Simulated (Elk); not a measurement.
# Magnetic state of NiS from several starts, part 2 of 2

Aim: find out whether NiS carries moments, and which collinear order costs least.

Elk 11.2.3 (patched build); PBE with U = 6.00 eV on Ni d; all-electron APW+lo, Dirac cores, scalar-relativistic bands.

So far. Step 2 (Run 1 (ferro ++)): After 28 cycles the largest moment stands at 1.63 μB.

The database entry behind the starting cell differs from later determinations by our own check (about 0.4 % short), so it need not match the best structure at ambient conditions.

## Step 3: Order 2, typed as antiferro q=(0,1/2,0) +-+-

An opposed order shows whether the pairs that it reverses prefer unlike signs.

The cell is doubled to 8 atoms to hold this order. Its mesh is chosen so that both cells sample the same points.

Contents of elk.in:

```
tasks
  0

xctype
  20

rgkmax
  7.0

nempty
  8

swidth
  0.001837

reducebf
  0.6

epsengy
  1e-05

maxscl
  100

lmaxi
  3

lmaxo
  10

lmaxapw
  10

spinpol
  .true.

sppath
  './'

avec
  6.47231197684 0.00000000000 0.00000000000
  -6.47231197684 11.21037318647 0.00000000000
  0.00000000000 0.00000000000 10.09113750550

atoms
  2
  'Ni.in'
  4
  0.0000000000 0.0000000000 0.0000000000   0.000000 0.000000 -0.200000
  0.0000000000 0.5000000000 0.0000000000   0.000000 0.000000 0.200000
  0.0000000000 0.0000000000 0.5000000000   0.000000 0.000000 -0.200000
  0.0000000000 0.5000000000 0.5000000000   0.000000 0.000000 0.200000
  'S.in'
  4
  0.3333333333 0.3333333334 0.2500000000   0.000000 0.000000 0.000000
  0.3333333333 0.8333333333 0.2500000000   0.000000 0.000000 0.000000
  0.6666666667 0.1666666666 0.7500000000   0.000000 0.000000 0.000000
  0.6666666667 0.6666666666 0.7500000000   0.000000 0.000000 0.000000

ngridk
  8 4 4

dft+u
  1 1
  1 2 0.220496 0.000000
```

The run is started by

```bash
> OMP_NUM_THREADS=4 elk
```

Numbers of over 12 decimals in the logs are rounded to 6 here.

Output:

```text
Warning(init1): few empty states an atom for a second variation :    8.000000000
 they are its basis, with spin, DFT+U, afieldc (12 by default), in Hartree-Fock and RDMFT; 30 and more for pressures
Warning(gndstate): core states of species 1 leak from the muffin-tin :   0.4125977286E-03
Warning(gndstate): core states of species 2 leak from the muffin-tin :   0.1117444463E-03

--- INFO.OUT ---
┌─────────────────────────┐
│ Elk code version 11.2.3 │
└─────────────────────────┘

All units are atomic (Hartree, Bohr, etc.)

┌─────────────────────────────────────────────────┐
│ Ground-state run starting from atomic densities │
└─────────────────────────────────────────────────┘

Lattice vectors :
   6.472311977       0.000000000       0.000000000
  -6.472311977       11.21037319       0.000000000
   0.000000000       0.000000000       10.09113751

Species : 1 (Ni)
 parameters loaded from : Ni.in
 name : nickel
 nuclear charge    :   -28.00000000
 electronic charge :    28.00000000
 atomic mass :    106991.5231
 muffin-tin radius :    2.326259327
 number of radial points in muffin-tin :    993
 inner part over the whole radius :   0.9879157420E-02
 number on inner part of muffin-tin    :    700
 approximate nuclear radius :   0.7325707712E-04
 number of mesh points to nuclear radius :    335
 atomic positions (lattice), magnetic fields (Cartesian) :
  1 :   0.00000000  0.00000000  0.00000000    0.00000000  0.00000000 -0.20000000
  2 :   0.00000000  0.50000000  0.00000000    0.00000000  0.00000000  0.20000000
  3 :   0.00000000  0.00000000  0.50000000    0.00000000  0.00000000 -0.20000000
  4 :   0.00000000  0.50000000  0.50000000    0.00000000  0.00000000  0.20000000

Species : 2 (S)
 parameters loaded from : S.in
 name : sulphur
 nuclear charge    :   -16.00000000
 electronic charge :    16.00000000
 atomic mass :    58450.91931
 muffin-tin radius :    2.132404383
 number of radial points in muffin-tin :    793
 inner part over the whole radius :   0.9984138844E-02
 number on inner part of muffin-tin    :    554
 approximate nuclear radius :   0.6195814986E-04
 number of mesh points to nuclear radius :    251
 atomic positions (lattice), magnetic fields (Cartesian) :
  1 :   0.33333333  0.33333333  0.25000000    0.00000000  0.00000000  0.00000000
  2 :   0.33333333 -0.16666667  0.25000000    0.00000000  0.00000000  0.00000000
  3 :  -0.33333333  0.16666667 -0.25000000    0.00000000  0.00000000  0.00000000
  4 :  -0.33333333 -0.33333333 -0.25000000    0.00000000  0.00000000  0.00000000

Total number of atoms per unit cell :    8
Total muffin-tin volume :    373.3865948
 ratio of muffin-tin to unit cell volume :   0.5099634902

Spin treatment :
 spin-polarised
 global magnetic field (Cartesian) :    0.000000000       0.000000000       0.000000000
 collinear magnetisation in z-direction

Number of Bravais lattice symmetries :    8
Number of crystal symmetries         :   16
Crystal has inversion symmetry
Real symmetric eigensolver will be used

k-point grid :      8     4     4
k-point offset :    0.000000000       0.000000000       0.000000000
k-point set is reduced with full crystal symmetry group
Total number of k-points :       39

Muffin-tin radius times maximum |G+k| :    7.000000000
 using average radius
Maximum |G+k| for APW functions       :    3.139954235
Maximum (1/2)|G+k|²                   :    4.929656298
Maximum |G| for potential and density :    12.00000000
Constant for pseudocharge density :    7
 order of it for each species :   14  14
 order of it for pair densities of each species (exact exchange by exxq0 0: 18) :   11   8
Radial integration step length :    1

G-vector grid sizes :     25    50    40
Number of G-vectors :    21357

Maximum angular momentum used for
 APW functions            :   10
 outer part of muffin-tin :   10
 inner part of muffin-tin :    3

Number of empty states         :     64
Total number of valence states :    218
Total number of core states    :     88

Third-order local-orbitals added for an l without core states : T
Total number of local-orbitals :    108

Exchange-correlation functional :     20     0     0
 Perdew-Burke-Ernzerhof, Phys. Rev. Lett. 77, 3865 (1996)
 gradient requirement :    1
 generalised gradient approximation (GGA)

DFT+U calculation
 fully localised limit (FLL)
 see Phys. Rev. B 52, R5467 (1995)
 species : 1 (Ni), l = 2, U =   0.22049600, J =   0.00000000

Smearing type :    3
 Fermi-Dirac
Smearing width :   0.1837000000E-02
Effective electronic temperature (K) :    580.0787206

Mixing type :    3
 Broyden mixing, J. Phys. A: Math. Gen. 17, L317 (1984)

Kohn-Sham potential initialised from atomic data

┌──────────────────────────────┐
│ Self-consistent loop started │
└──────────────────────────────┘

┌─────────────────┐
│ Loop number : 1 │
└─────────────────┘

Energies :
 Fermi                       :     0.139187
 sum of occupied eigenvalues :     -4410.5138072707
 electron kinetic            :      7793.6681760335
 core electron kinetic       :      7097.3485925279
 Coulomb                     :     -15117.196980619
 Coulomb potential           :     -11694.022888058
 nuclear-nuclear             :     -1260.5673073007
 electron-nuclear            :     -16057.136653805
 Hartree                     :      2200.5069804865
 Madelung                    :     -9270.1855365902
 xc potential                :     -509.89915319284
 xc effective B-field        :    -0.114673
 external B-field            :      0.000000
 exchange                    :     -350.21278235379
 correlation                 :     -7.947703
 DFT+U                       :      3.263302
 electron entropic           :    -0.14251066936820E-02
 total energy                :     -7678.4274135912
 (external B-field energy excluded from total)

Density of states at Fermi energy :    131.2262213
 (states/Hartree/unit cell)

Estimated indirect band gap :   0.1463946085E-02
 from k-point 23 to k-point 12
Estimated direct band gap   :   0.6690962133E-02
 at k-point 20

Charges :
 core                        :    88.00000000
 valence                     :    88.00000000
 interstitial                :    9.934358652
 muffin-tins (core leakage)
  species : 1 (Ni)
   atom 1                    :    27.33214270     (  0.4012427034E-03)
   atom 2                    :    27.33214270     (  0.4012427034E-03)
   atom 3                    :    27.33214270     (  0.4012427034E-03)
   atom 4                    :    27.33214270     (  0.4012427034E-03)
  species : 2 (S)
   atom 1                    :    14.18426764     (  0.1108397800E-03)
   atom 2                    :    14.18426764     (  0.1108397800E-03)
   atom 3                    :    14.18426764     (  0.1108397800E-03)
   atom 4                    :    14.18426764     (  0.1108397800E-03)
 total in muffin-tins        :    166.0656413
 total calculated charge     :    175.9979500
 total charge                :    176.0000000
 error                       :   0.2050045442E-02

Moments :
 interstitial                :  -0.1977683706E-10
 muffin-tins
  species : 1 (Ni)
   atom 1                    :    1.007357011
   atom 2                    :   -1.007357011
   atom 3                    :    1.007357011
   atom 4                    :   -1.007357011
  species : 2 (S)
   atom 1                    :  -0.3402739902E-01
   atom 2                    :   0.3402739902E-01
   atom 3                    :   0.3402739902E-01
   atom 4                    :  -0.3402739902E-01
 total in muffin-tins        :    0.000000000
 total moment                :  -0.1977683706E-10

[... earlier loops left out ...]

┌──────────────────┐
│ Loop number : 32 │
└──────────────────┘

Energies :
 Fermi                       :     0.296142
 sum of occupied eigenvalues :     -4385.2139669224
 electron kinetic            :      7782.6113101740
 core electron kinetic       :      7096.3237002404
 Coulomb                     :     -15108.252780084
 Coulomb potential           :     -11704.149752344
 nuclear-nuclear             :     -1260.5673073007
 electron-nuclear            :     -16028.907296989
 Hartree                     :      2181.2218242061
 Madelung                    :     -9256.1779039116
 xc potential                :     -463.34748948755
 xc effective B-field        :    -0.328036
 external B-field            :      0.000000
 exchange                    :     -349.50312150799
 correlation                 :     -7.913934
 DFT+U                       :      3.306524
 electron entropic           :    -0.54748409637142E-04
 total energy                :     -7679.7520555182
 (external B-field energy excluded from total)

Density of states at Fermi energy :    4.068271101
 (states/Hartree/unit cell)

Estimated indirect band gap :   0.9283573384E-02
 from k-point 1 to k-point 12
Estimated direct band gap   :   0.9694929060E-02
 at k-point 12

Charges :
 core                        :    88.00000000
 valence                     :    88.00000000
 interstitial                :    10.08418435
 muffin-tins (core leakage)
  species : 1 (Ni)
   atom 1                    :    27.01730122     (  0.4125977286E-03)
   atom 2                    :    27.01730122     (  0.4125977286E-03)
   atom 3                    :    27.01730122     (  0.4125977286E-03)
   atom 4                    :    27.01730122     (  0.4125977286E-03)
  species : 2 (S)
   atom 1                    :    14.46165270     (  0.1117444463E-03)
   atom 2                    :    14.46165270     (  0.1117444463E-03)
   atom 3                    :    14.46165270     (  0.1117444463E-03)
   atom 4                    :    14.46165270     (  0.1117444463E-03)
 total in muffin-tins        :    165.9158157
 total calculated charge     :    175.9979025
 total charge                :    176.0000000
 error                       :   0.2097503958E-02

Moments :
 interstitial                :  -0.2398954006E-10
 muffin-tins
  species : 1 (Ni)
   atom 1                    :    1.499336067
   atom 2                    :   -1.499336067
   atom 3                    :    1.499336067
   atom 4                    :   -1.499336067
  species : 2 (S)
   atom 1                    :  -0.6832278784E-01
   atom 2                    :   0.6832278784E-01
   atom 3                    :   0.6832278784E-01
   atom 4                    :  -0.6832278784E-01
 total in muffin-tins        :    0.000000000
 total moment                :  -0.2398954006E-10

┌──────────────────────────────┐
│ Self-consistent loop stopped │
└──────────────────────────────┘

Warning : core states of species 1 leak from the muffin-tin :   0.4125977286E-03

Warning : core states of species 2 leak from the muffin-tin :   0.1117444463E-03

Wrote STATE.OUT
```

The job ended after 43 min (4 threads of Arm Neoverse V2, shared host; peak memory 0.89 GiB; 2.7 h of CPU time).

Spin moment in the muffin-tin sphere by atom:

```csv
atom,spin moment in the muffin-tin sphere (μB)
Ni1,1.50
Ni2,-1.50
Ni3,1.50
Ni4,-1.50
S5,-0.07
S6,0.07
S7,0.07
S8,-0.07
```

Numbers from this step:

```
density of states at the Fermi level : 0.1495 states/eV/cell
moment between the spheres           : 0 μB
magnetization                        : 0 μB
final state                          : antiferromagnetic
```

It lies 109 meV a seeded atom under the first start, and its largest moment is 1.50 μB against 1.63 μB.

## Step 4: Run 3 (no spin polarisation)

This run holds no moments, which gives a state to set the others against.

Contents of elk.in:

```
tasks
  0

xctype
  20

rgkmax
  7.0

nempty
  8

swidth
  0.001837

epsengy
  1e-05

maxscl
  100

lmaxi
  3

lmaxo
  10

lmaxapw
  10

sppath
  './'

avec
  6.47231197684 0.00000000000 0.00000000000
  -3.23615598842 5.60518659324 0.00000000000
  0.00000000000 0.00000000000 10.09113750550

atoms
  2
  'Ni.in'
  2
  0.0000000000 0.0000000000 0.0000000000   0.000000 0.000000 0.000000
  0.0000000000 0.0000000000 0.5000000000   0.000000 0.000000 0.000000
  'S.in'
  2
  0.3333333333 0.6666666667 0.2500000000   0.000000 0.000000 0.000000
  0.6666666667 0.3333333333 0.7500000000   0.000000 0.000000 0.000000

ngridk
  8 8 4

dft+u
  1 1
  1 2 0.220496 0.000000
```

The run is started by

```bash
> OMP_NUM_THREADS=4 elk
```

Output:

```text
Warning(init1): few empty states an atom for a second variation :    8.000000000
 they are its basis, with spin, DFT+U, afieldc (12 by default), in Hartree-Fock and RDMFT; 30 and more for pressures
Warning(gndstate): core states of species 1 leak from the muffin-tin :   0.4353375708E-03
Warning(gndstate): core states of species 2 leak from the muffin-tin :   0.1088459761E-03

--- INFO.OUT ---
┌─────────────────────────┐
│ Elk code version 11.2.3 │
└─────────────────────────┘

All units are atomic (Hartree, Bohr, etc.)

[...]
species : 2 (S)
   atom 1                    :    14.31353103     (  0.1088459761E-03)
   atom 2                    :    14.31353103     (  0.1088459761E-03)
 total in muffin-tins        :    83.06715610
 total calculated charge     :    87.99891201
 total charge                :    88.00000000
 error                       :   0.1087988388E-02

┌──────────────────────────────┐
│ Self-consistent loop stopped │
└──────────────────────────────┘

Warning : core states of species 1 leak from the muffin-tin :   0.4353375708E-03

Warning : core states of species 2 leak from the muffin-tin :   0.1088459761E-03

Wrote STATE.OUT

[key lines of the parts left out:]
total energy                :     -3839.8136619506
```

The job ended after 72 s (4 threads; peak memory 0.4 GiB).

Numbers from this step:

| Item | Value |
| --- | --- |
| density of states at the Fermi level | 2.570 states/eV/cell |
| final state | non-magnetic (no spin polarisation) |

It lies 740 meV a seeded atom over the first start.

## Step 5: Energies of the orders

These are free energies at a smearing of 0.05 eV, so its entropy term is in the differences. They are divided by the number of seeded atoms, so that cells of unlike size compare. Wavevectors q in the names are fractions of the reciprocal vectors of the first run's cell.

Orders:

```csv
start,final state,typed order kept,energy over the lowest (meV a seeded atom),largest sphere moment (μB),net moment (μB a primitive cell),DOS at the Fermi level (states/eV a primitive cell),mesh matched,CPU time (s)
ferro ++,ferromagnetic,yes,108.9,1.631,3.996,0.08064,yes,1451
"antiferro q=(0,1/2,0) +-+-",antiferromagnetic,yes,0,1.499,0,0.07475,yes,9605
no spin polarisation,non-magnetic,-,848.5,0,0,2.57,yes,270.2
```

## Step 6: Summary of results

```
lowest state found                      : antiferromagnetic (typed antiferro q=(0,1/2,0) +-+-)
largest site moment                     : 1.50 μB
next state                              : ferromagnetic, 109 meV a seeded atom higher
run without spin seeds, over the lowest : 849 meV a seeded atom
```

What this shows: The lowest state found is antiferromagnetic, reached from the start antiferro q=(0,1/2,0) +-+-, with moments up to 1.50 μB. The next state costs 109 meV a seeded atom. Under a U a spinless open shell is left with part-filled orbitals, which the U penalises, so its energy is no clean measure of what the moments gain. Only 3 starts are shown; other collinear patterns, canted and longer-period orders are not.

[Logs and program files are shortened in this print: banners, set-up blocks, solver, clock and traceback lines can be left out without a mark of their own.]

[Logs are printed without paths, hosts, clocks, repeated set-up lines and the standing remarks that a program may print on its own settings, such as how far it seeks lower states.]

[Hosts, paths, dates, database ids (printed as entryN), source tags and the programs' standing remarks are cut or masked in the printed files.]

[Where a cell is said to come from a database of computed structures, the database is the Materials Project.]
